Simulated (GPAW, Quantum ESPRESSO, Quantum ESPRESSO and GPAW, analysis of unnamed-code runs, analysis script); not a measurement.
# Do two programs agree on Li_i (8-fold void) in Li2O (Fm-3m)? (Quantum ESPRESSO and GPAW)

Aim: the levels of Li_i (8-fold void) in Li2O (Fm-3m) from two independent programs, on the same model: a cell of 81 host atoms with 1 Li put in. One script applies the same correction to both.

Program: Quantum ESPRESSO and GPAW. Level of theory: two programs on one cell. Results are calculated unless marked as measured.

## Step 1: Set-up

The cell holds 82 atoms: 55 Li and 27 O. Cell: a = 9.719 Å, b = 9.719 Å, c = 9.719 Å, α = 60.0°, β = 60.0°, γ = 60.0°. It derives from Li2O (space group Fm-3m). Nearest the centre at fractional (0.167, 0.833, 0.833): Li82 at 0.00 Å, Li16 at 1.98 Å, Li22 at 1.98 Å, Li26 at 1.98 Å, Li53 at 1.98 Å, Li25 at 1.98 Å, Li8 at 1.98 Å, Li20 at 1.98 Å.

Structure file:

```xyz
82
Lattice="0.0000 6.8726 6.8726 6.8726 0.0000 6.8726 6.8726 6.8726 0.0000" Properties=species:S:1:pos:R:3 pbc="T T T"
Li    3.4363    3.4363    3.4363
Li    1.1454    1.1454    1.1454
O     0.0000    0.0000    0.0000
Li    5.7272    5.7272    3.4363
Li    3.4363    3.4363    1.1454
O     2.2909    2.2909    0.0000
Li    8.0180    8.0180    3.4363
Li    5.7272    5.7272    1.1454
O     4.5817    4.5817    0.0000
Li    5.7272    3.4363    5.7272
Li    3.4363    1.1454    3.4363
O     2.2909    0.0000    2.2909
Li    8.0180    5.7272    5.7272
Li    5.7272    3.4363    3.4363
O     4.5817    2.2909    2.2909
Li   10.3089    8.0180    5.7272
Li    8.0180    5.7272    3.4363
O     6.8726    4.5817    2.2909
Li    8.0180    3.4363    8.0180
Li    5.7272    1.1454    5.7272
O     4.5817    0.0000    4.5817
Li   10.3089    5.7272    8.0180
Li    8.0180    3.4363    5.7272
O     6.8726    2.2909    4.5817
Li   12.5997    8.0180    8.0180
Li   10.3089    5.7272    5.7272
O     9.1634    4.5817    4.5817
Li    3.4363    5.7272    5.7272
Li    1.1454    3.4363    3.4363
O     0.0000    2.2909    2.2909
Li    5.7272    8.0180    5.7272
Li    3.4363    5.7272    3.4363
O     2.2909    4.5817    2.2909
Li    8.0180   10.3089    5.7272
Li    5.7272    8.0180    3.4363
O     4.5817    6.8726    2.2909
Li    5.7272    5.7272    8.0180
Li    3.4363    3.4363    5.7272
O     2.2909    2.2909    4.5817
Li    8.0180    8.0180    8.0180
Li    5.7272    5.7272    5.7272
O     4.5817    4.5817    4.5817
Li   10.3089   10.3089    8.0180
Li    8.0180    8.0180    5.7272
O     6.8726    6.8726    4.5817
Li    8.0180    5.7272   10.3089
Li    5.7272    3.4363    8.0180
O     4.5817    2.2909    6.8726
Li   10.3089    8.0180   10.3089
Li    8.0180    5.7272    8.0180
O     6.8726    4.5817    6.8726
Li   12.5997   10.3089   10.3089
Li   10.3089    8.0180    8.0180
O     9.1634    6.8726    6.8726
Li    3.4363    8.0180    8.0180
Li    1.1454    5.7272    5.7272
O     0.0000    4.5817    4.5817
Li    5.7272   10.3089    8.0180
Li    3.4363    8.0180    5.7272
O     2.2909    6.8726    4.5817
Li    8.0180   12.5997    8.0180
Li    5.7272   10.3089    5.7272
O     4.5817    9.1634    4.5817
Li    5.7272    8.0180   10.3089
Li    3.4363    5.7272    8.0180
O     2.2909    4.5817    6.8726
Li    8.0180   10.3089   10.3089
Li    5.7272    8.0180    8.0180
O     4.5817    6.8726    6.8726
Li   10.3089   12.5997   10.3089
Li    8.0180   10.3089    8.0180
O     6.8726    9.1634    6.8726
Li    8.0180    8.0180   12.5997
Li    5.7272    5.7272   10.3089
O     4.5817    4.5817    9.1634
Li   10.3089   10.3089   12.5997
Li    8.0180    8.0180   10.3089
O     6.8726    6.8726    9.1634
Li   12.5997   12.5997   12.5997
Li   10.3089   10.3089   10.3089
O     9.1634    9.1634    9.1634
Li   11.4543    6.8726    6.8726
```

Known beforehand: the electronic dielectric constant, 2.94, and the static one, 7.43, from a response run on this crystal (DFPT, PBEsol, ph.x of Quantum ESPRESSO) at that run's own cell.

The cell's shortest repeat is 9.7 Å.

## Step 2: Quantum ESPRESSO: the charge states

Each charge needs its own total energy at its own relaxed structure. The first state starts from small random displacements of the atoms near the defect, and the others from the structure of a charge already relaxed. A uniform background keeps charged cells neutral.

Method: Quantum ESPRESSO plane-wave DFT, PBEsol, GBRV 1.5 PBEsol potentials. One state in full; the table below says how the others differ.

File pw.in:

```
&CONTROL
  calculation = 'relax'
  prefix = 'pwscf'
  outdir = './tmp'
  pseudo_dir = './pseudo'
  tprnfor = .true.
  disk_io = 'low'
  nstep = 70
  forc_conv_thr = 0.00078
  etot_conv_thr = 0.0001
/
&SYSTEM
  ibrav = 0
  nat = 82
  ntyp = 2
  ecutwfc = 40
  ecutrho = 324
  nbnd = 168
  occupations = 'smearing'
  smearing = 'fd'
  degauss = 0.00073499
  tot_charge = -1
  nosym = .true.
/
&ELECTRONS
  conv_thr = 8d-08
  electron_maxstep = 100
  mixing_beta = 0.5
/
&IONS
  ion_dynamics = 'bfgs'
/
ATOMIC_SPECIES
Li     6.9400 li_pbesol_v1.4.uspp.F.UPF
O     15.9990 o_pbesol_v1.2.uspp.F.UPF
CELL_PARAMETERS angstrom
   0.0000000000    6.8725859232    6.8725859232
   6.8725859232    0.0000000000    6.8725859232
   6.8725859232    6.8725859232    0.0000000000
ATOMIC_POSITIONS crystal
Li     0.2500000000    0.2500000000    0.2500000000
Li     0.0833333333    0.0833333333    0.0833333333
O     -0.0023595394    0.0010680967   -0.0041180774
[... 4 atom lines left out ...]
Li     0.0790976244    0.0888335559    0.7479647907
[... 7 atom lines left out ...]
Li     0.2528101431    0.5875186975    0.9119346141
[... 3 atom lines left out ...]
Li     0.0804659833    0.7493387056    0.0807361733
[... 1 atom line left out ...]
Li     0.2488730959    0.9155710585    0.5795461368
[... 2 atom lines left out ...]
Li     0.2500082518    0.9125002756    0.9224149176
Li     0.0837307133    0.7556049076    0.7457059721
[... 21 atom lines left out ...]
O      0.3276129858    0.6660886220    0.0030107349
[... 4 atom lines left out ...]
Li     0.4140525167    0.7488531043    0.7475384125
O      0.3290983752    0.6722929346    0.6670600697
[... 24 atom lines left out ...]
Li     0.9175348744    0.9146798480    0.9123473018
[... 2 atom lines left out ...]
Li     0.1680359701    0.8378794541    0.8329139177
K_POINTS crystal
1
0.25 0.25 0.25 1.0
```

File pp_potential.in:

```
&INPUTPP
  prefix = 'pwscf'
  outdir = './tmp'
  filplot = 'potential.dat'
  plot_num = 11
/
&PLOT
  nfile = 1
  filepp(1) = 'potential.dat'
  iflag = 3
  output_format = 6
  fileout = 'potential.cube'
/
```

Started as:

```bash
$ OMP_NUM_THREADS=1 mpirun -n 4 pw.x -in pw.in > pw.out
$ OMP_NUM_THREADS=1 mpirun -n 4 pp.x -in pp_potential.in > pp_potential.out
```

What it wrote:

```text
[shortened: banners, details of potentials and solvers, and blank lines are left out]
     one sub-group per band group will be used
     scalapack distributed-memory algorithm (size of sub-group:  2*  2 procs)
     bravais-lattice index     =            0
     lattice parameter (alat)  =      18.3668  a.u.
     unit-cell volume          =    4381.1400 (a.u.)^3
     number of atoms/cell      =           82
     number of atomic types    =            2
     number of electrons       =       328.00
     number of Kohn-Sham states=          168
     kinetic-energy cutoff     =      40.0000  Ry
     charge density cutoff     =     324.0000  Ry
     scf convergence threshold =      8.0E-08
     mixing beta               =       0.5000
     number of iterations used =            8  plain     mixing
     energy convergence thresh.=      1.0E-04
     force convergence thresh. =      7.8E-04
     Exchange-correlation= SLA  PW   PSX  PSC
                           (   1   4  10   8   0   0   0)
[...]
total energy              =   -1666.76141932 Ry
     estimated scf accuracy    <          4.4E-09 Ry
     iteration #  9     ecut=    40.00 Ry     beta= 0.50
[...]
k = 0.1768 0.1768 0.1768 ( 18717 PWs)   bands (ev):
   -40.8899 -39.3898 -39.3625 -39.3582 -39.3554 -39.3452 -39.3416 -39.2896
[...]
the Fermi energy is     8.2994 ev
!    total energy              =   -1666.76141932 Ry
     estimated scf accuracy    <          6.3E-10 Ry
[...]
convergence has been achieved in   9 iterations
     Forces acting on atoms (cartesian axes, Ry/au):
     atom    1 type  1   force =    -0.00008310    0.00016904   -0.00005968
[...]
Total force =     0.003679     Total SCF correction =     0.000035
[...]
bfgs converged in  15 scf cycles and  14 bfgs steps
[...]
End of BFGS Geometry Optimization
     Final energy             =   -1666.7614193210 Ry
[...]
ATOMIC_POSITIONS (crystal)
Li               0.2487403845        0.2487964306        0.2524018815
[...]
JOB DONE.
```

It took 19 min on 4 MPI ranks of Arm Neoverse V1, shared host; peak memory 2.1 GiB.

The runs, on 4 MPI ranks of Arm Neoverse V1, shared host:

| charge | moment held (μB) | k-points | occupations | outcome | force calls | largest force component (eV/Å) | time |
| --- | --- | --- | --- | --- | --- | --- | --- |
| −1 | no spin | one point at (¼, ¼, ¼) | fixed | not converged | - | - | 8.5 min |
| −1 | no spin | one point at (¼, ¼, ¼) | 0.01 eV wide | converged | 15 | 0.019 | 19 min |
| +1 | no spin | one point at (¼, ¼, ¼) | fixed | converged | 8 | 0.016 | 7.9 min |
| 0 | 1 | one point at (¼, ¼, ¼) | fixed | converged | 6 | 0.013 | 14 min |

## Step 3: GPAW: the charge states

Each charge needs its own total energy at its own relaxed structure. GPAW starts from the structures that Quantum ESPRESSO relaxed in the same cell. A uniform background keeps charged cells neutral.

Method: GPAW plane-wave PAW DFT, PBEsol. One state in full; the table below says how the others differ.

File run.py:

```python
import numpy as np
from ase.io import read, write
from ase.parallel import parprint, world
from gpaw import GPAW, PW
from gpaw import setup_paths
from ase.optimize import BFGS

setup_paths.insert(0, '.')
atoms = read('POSCAR')
calc = GPAW(mode=PW(550),
            xc='PBEsol',
            kpts=[[0.25, 0.25, 0.25]],
            charge=-1,
            occupations={'name': 'fermi-dirac', 'width': 0.01},
            nbands=117,
            convergence={'density': 1e-05, 'forces': 0.001},
            maxiter=150,
            symmetry='off',
            txt='gpaw.txt')
atoms.calc = calc
opt = BFGS(atoms, trajectory='relax.traj', logfile='-')
done = opt.run(fmax=0.02, steps=80)
parprint('Converged:', done)
energy = atoms.get_potential_energy()
forces = atoms.get_forces()
parprint(f'Energy: {energy:.6f} eV, largest force {np.linalg.norm(forces, axis=1).max():.4f} eV/A')
calc.write('gs.gpw')
write('final.xyz', atoms)
for s in range(calc.get_number_of_spins()):
    parprint('Levels (eV), spin', s, calc.get_eigenvalues(kpt=0, spin=s)[-16:].round(3))
field = calc.get_electrostatic_potential()
if world.rank == 0:
    np.save('potential.npy', field)
field = calc.get_pseudo_density()
if world.rank == 0:
    np.save('density.npy', field)
```

File POSCAR:

```
Li O  Li O  Li O  Li O  Li O  Li O  Li O  Li O  Li O  Li O  Li O  Li O  Li O  Li O  Li O  Li O  Li O  Li O  Li O  Li O  Li O  Li O  Li O  Li O  Li O  Li O  Li O  Li
 1.0000000000000000
     0.0000000000000000    6.8725859230957198    6.8725859230957198
     6.8725859230957198    0.0000000000000000    6.8725859230957198
     6.8725859230957198    6.8725859230957198    0.0000000000000000
 Li  O   Li  O   Li  O   Li  O   Li  O   Li  O   Li  O   Li  O   Li  O   Li  O   Li  O   Li  O   Li  O   Li  O   Li  O   Li  O   Li  O   Li  O   Li  O   Li  O   Li  O   Li  O   Li  O   Li  O   Li  O   Li  O   Li  O   Li 
   2   1   2   1   2   1   2   1   2   1   2   1   2   1   2   1   2   1   2   1   2   1   2   1   2   1   2   1   2   1   2   1   2   1   2   1   2   1   2   1   2   1   2   1   2   1   2   1   2   1   2   1   2   1   1
Direct
  0.2487403845029028  0.2487964305577869  0.2524018815478219
  0.0828908556516513  0.0860191404815555  0.0833056259709697
  0.0079822093798844 -0.0041936456580951 -0.0102701392024116
[... 4 atom lines left out ...]
  0.0791820816641511  0.1026030300020788  0.7400782725193514
[... 7 atom lines left out ...]
  0.2593071223525740  0.5655183227099243  0.9195664463057510
[... 3 atom lines left out ...]
  0.0736754181670734  0.7463657002580460  0.1016262760737822
  0.0100961418571058  0.6714305552017815 -0.0086385601762409
  0.2530406109855332  0.9262188532329061  0.5644597984262416
[... 2 atom lines left out ...]
  0.2556293551917713  0.9223869636668065  0.9233974172980852
  0.0775134406778016  0.7447506763679448  0.7435186649600157
[... 9 atom lines left out ...]
  0.3285696996741959 -0.0105955296719534  0.6755238941069025
[... 16 atom lines left out ...]
  0.4349830563263848  0.7400791418831585  0.7464128394876077
[... 25 atom lines left out ...]
  0.8979800211560246  0.9204698242093750  0.9252978013315213
[... 2 atom lines left out ...]
  0.1665197728408774  0.8352400206689403  0.8330208728749995
```

Started as:

```bash
$ gpaw-setup -f PBEsol Li O
$ OMP_NUM_THREADS=1 mpirun -n 4 gpaw python run.py > stdout
```

What it wrote:

```text
[shortened: banners, details of potentials and solvers, and blank lines are left out]
Input parameters:
  mode=PW(ecut=550.0),
  charge=-1,
  convergence={'density': 1e-05, 'forces': 0.001},
  kpts=KPoints(kpts=array([[0.25, 0.25, 0.25]])),
  maxiter=150,
  nbands=117,
  occupations=Occupations(name='fermi-dirac', width=0.01),
  symmetry=Symmetry(point_group=False, time_reversal=False),
  xc=XC(name='PBEsol')
Atoms  # Å, Bohr magnetons
|    | symbol |         x |         y |         z |    initial magnetic moments |
|  0 |     Li |  3.444528 |  3.444143 |  3.419365 | ( 0.0000,  0.0000,  0.0000) |
[...]
Unit cell  # Å
| periodic |        x |        y |        z |  lengths |    angles |
|      yes | 0.000000 | 6.872586 | 6.872586 | 9.719304 | 60.000000 |
|      yes | 6.872586 | 0.000000 | 6.872586 | 9.719304 | 60.000000 |
|      yes | 6.872586 | 6.872586 | 0.000000 | 9.719304 | 60.000000 |
Number of symmetries: 1
[...]
Fermi level: 6.738
[...]
| band index |      eig [eV] | occ [0-2] |
|          0 |       -14.153 |     2.000 |
[...]
Gap: 0.133 eV
[...]
Forces  # eV/Ang
|        x |        y |        z |
| -0.00031 |  0.00530 | -0.00277 |  # Li   0
[...]
SCF iterations
|iter     | |      energy | eigst |  dens |force |
[...]
Converged in 10 steps
[...]
Energy contributions relative to reference atoms: (reference = -65974.080308)
Energy contributions:
  Kinetic:         470.613793
  Coulomb:        -400.237791
  Zero:              3.274521
  External:          0.000000
  Xc:             -462.405474
  Entropy:          -0.000366
[...]
Free energy:    -388.755317
  Extrapolated:   -388.755134
[...]
Fermi level: 6.735
[...]
| band index |      eig [eV] | occ [0-2] |
|          0 |       -14.161 |     2.000 |
[...]
Gap: 0.135 eV
[...]
Forces  # eV/Ang
|        x |        y |        z |
| -0.00400 | -0.00024 |  0.00042 |  # Li   0
[key lines of the parts left out:]
dipole moment: (-13.381502, 30.481560, -7.085146)  # |e|*Ang
```

The runs, on 4 MPI ranks of Arm Neoverse V1, shared host:

| charge | moment held (μB) | k-points | occupations | outcome | force calls | largest force component (eV/Å) |
| --- | --- | --- | --- | --- | --- | --- |
| −1 | no spin | one point at (¼, ¼, ¼) | 0.01 eV wide | converged | 3 | 0.012 |
| +1 | no spin | one point at (¼, ¼, ¼) | 0.001 eV wide | converged | 2 | 0.019 |
| 0 | 1 | one point at (¼, ¼, ¼) | 0.001 eV wide | converged | 3 | 0.010 |

## Step 4: Corrections

A charged cell interacts with its periodic copies and the background. The energy of a point charge, screened by the host's static dielectric constant, removes the leading part. The potential at far atoms (Gaussian weight of 0.7 Å), less the host's and less the model's, gives a shift, which enters times the charge. Each program has its own host run, band edges and elemental references.

Quantum ESPRESSO, by state, in eV:

| charge | moment (μB) | energy over the host, electrons at the valence top | point-charge term | shift at far sites | its spread | correction |
| --- | --- | --- | --- | --- | --- | --- |
| −1 | 0 | -186.292 | 0.323 | 0.207 | 0.051 | 0.116 |
| +1 | 0 | -197.334 | 0.323 | 0.017 | 0.040 | 0.341 |
| 0 | 1 | -191.820 | 0.000 | 0.114 | 0.036 | 0.000 |

GPAW, by state, in eV:

| charge | moment (μB) | energy over the host, electrons at the valence top | point-charge term | shift at far sites | its spread | correction |
| --- | --- | --- | --- | --- | --- | --- |
| −1 | 0 | 7.217 | 0.323 | 0.193 | 0.051 | 0.131 |
| +1 | 0 | -3.749 | 0.323 | -0.001 | 0.040 | 0.323 |
| 0 | 1 | 1.725 | 0.000 | 0.096 | 0.038 | 0.000 |

## Step 5: Side by side

Gap and levels in eV, each from its own valence top; in brackets without the correction:

| program | gap | (+1/0) | (0/−1) |
| --- | --- | --- | --- |
| Quantum ESPRESSO | 4.891 | 5.173 (5.514) | 5.645 (5.528) |
| GPAW | 4.871 | 5.151 (5.474) | 5.623 (5.492) |

Formation energies in eV, Fermi level at the valence top, the exchanged atoms taken from or given to their elements:

| charge | Quantum ESPRESSO | GPAW | difference |
| --- | --- | --- | --- |
| +1 | -1.476 | -1.468 | 0.008 |
| 0 | 3.697 | 3.683 | -0.014 |
| −1 | 9.341 | 9.306 | -0.035 |

## Step 6: Outcome

| Item | Value |
| --- | --- |
| difference in the gap | 0.020 eV |
| largest difference in a level | 0.022 eV |
| largest difference in a formation energy | 0.035 eV |

**Reading.** The corrected levels differ by at most 0.022 eV, at (+1/0), the gaps by 0.020 eV and the formation energies by 0.035 eV. Quantum ESPRESSO gives no stable level inside the gap between charges −1 and +1 (the lowest state changes at (+1/0) 5.17 and (0/−1) 5.64 eV), in a gap of 4.89 eV. GPAW gives no stable level inside the gap between charges −1 and +1 (the lowest state changes at (+1/0) 5.15 and (0/−1) 5.62 eV), in a gap of 4.87 eV. From the first structures the second relaxations gained under 0.001 eV. The remarks that follow take the numbers of Quantum ESPRESSO. Of the steps between neighbouring charges, (+1/0) (5.17 eV) and (0/−1) (5.64 eV) lie outside the gap. Where such a step puts a carrier into a host band, it costs more at these k-points than at the band edge (no band-filling term is applied), and its value means little; where the carrier stays bound, the too small gap or a large relaxation puts the step outside. At charge 0 the farther half of the atoms holds 51 % of the site moments, so the unpaired carrier is spread over the cell. At charge −1 and 0 the highest filled level, taken at these k-points, reaches the height of the host's conduction bottom or passes it, so a bound state there is at best a resonance with the band. Under Li-rich conditions the lowest formation energy of the charges run is negative for Fermi levels from 0.00 to 1.48 eV. Where the chemical potentials rest on the O2 molecule, as in the limit rich in that element, it is taken at 0 K, with no correction of the binding and no zero-point energy. Core time for the states listed: 3.3 h with Quantum ESPRESSO, the first from displaced ideal sites and the others chained to it, on shared hosts. Agreement tests the programs, not the model: both share the functional, the cell, the sampling and the correction. Keep in mind: one k-point off the zone centre stands for the whole zone; PBEsol makes the gap too small and tends to spread out bound carriers.

[Logs are printed without paths, hosts, clocks, repeated set-up lines and the standing remarks that a program may print on its own settings, such as how far it seeks lower states.]

[Hosts, paths, dates, database ids (printed as entryN), source tags and the programs' standing remarks are cut or masked in the printed files.]

[Where a table of states has a column of steps, it counts the stored structures, which are thinned; the runs took as many ionic steps or more.]

[For some hosts the program warned that the k-mesh of the response run may be too coarse for force constants and the static dielectric constant; such warnings are not shown here.]

[This study's Quantum ESPRESSO runs used version 7.5.]
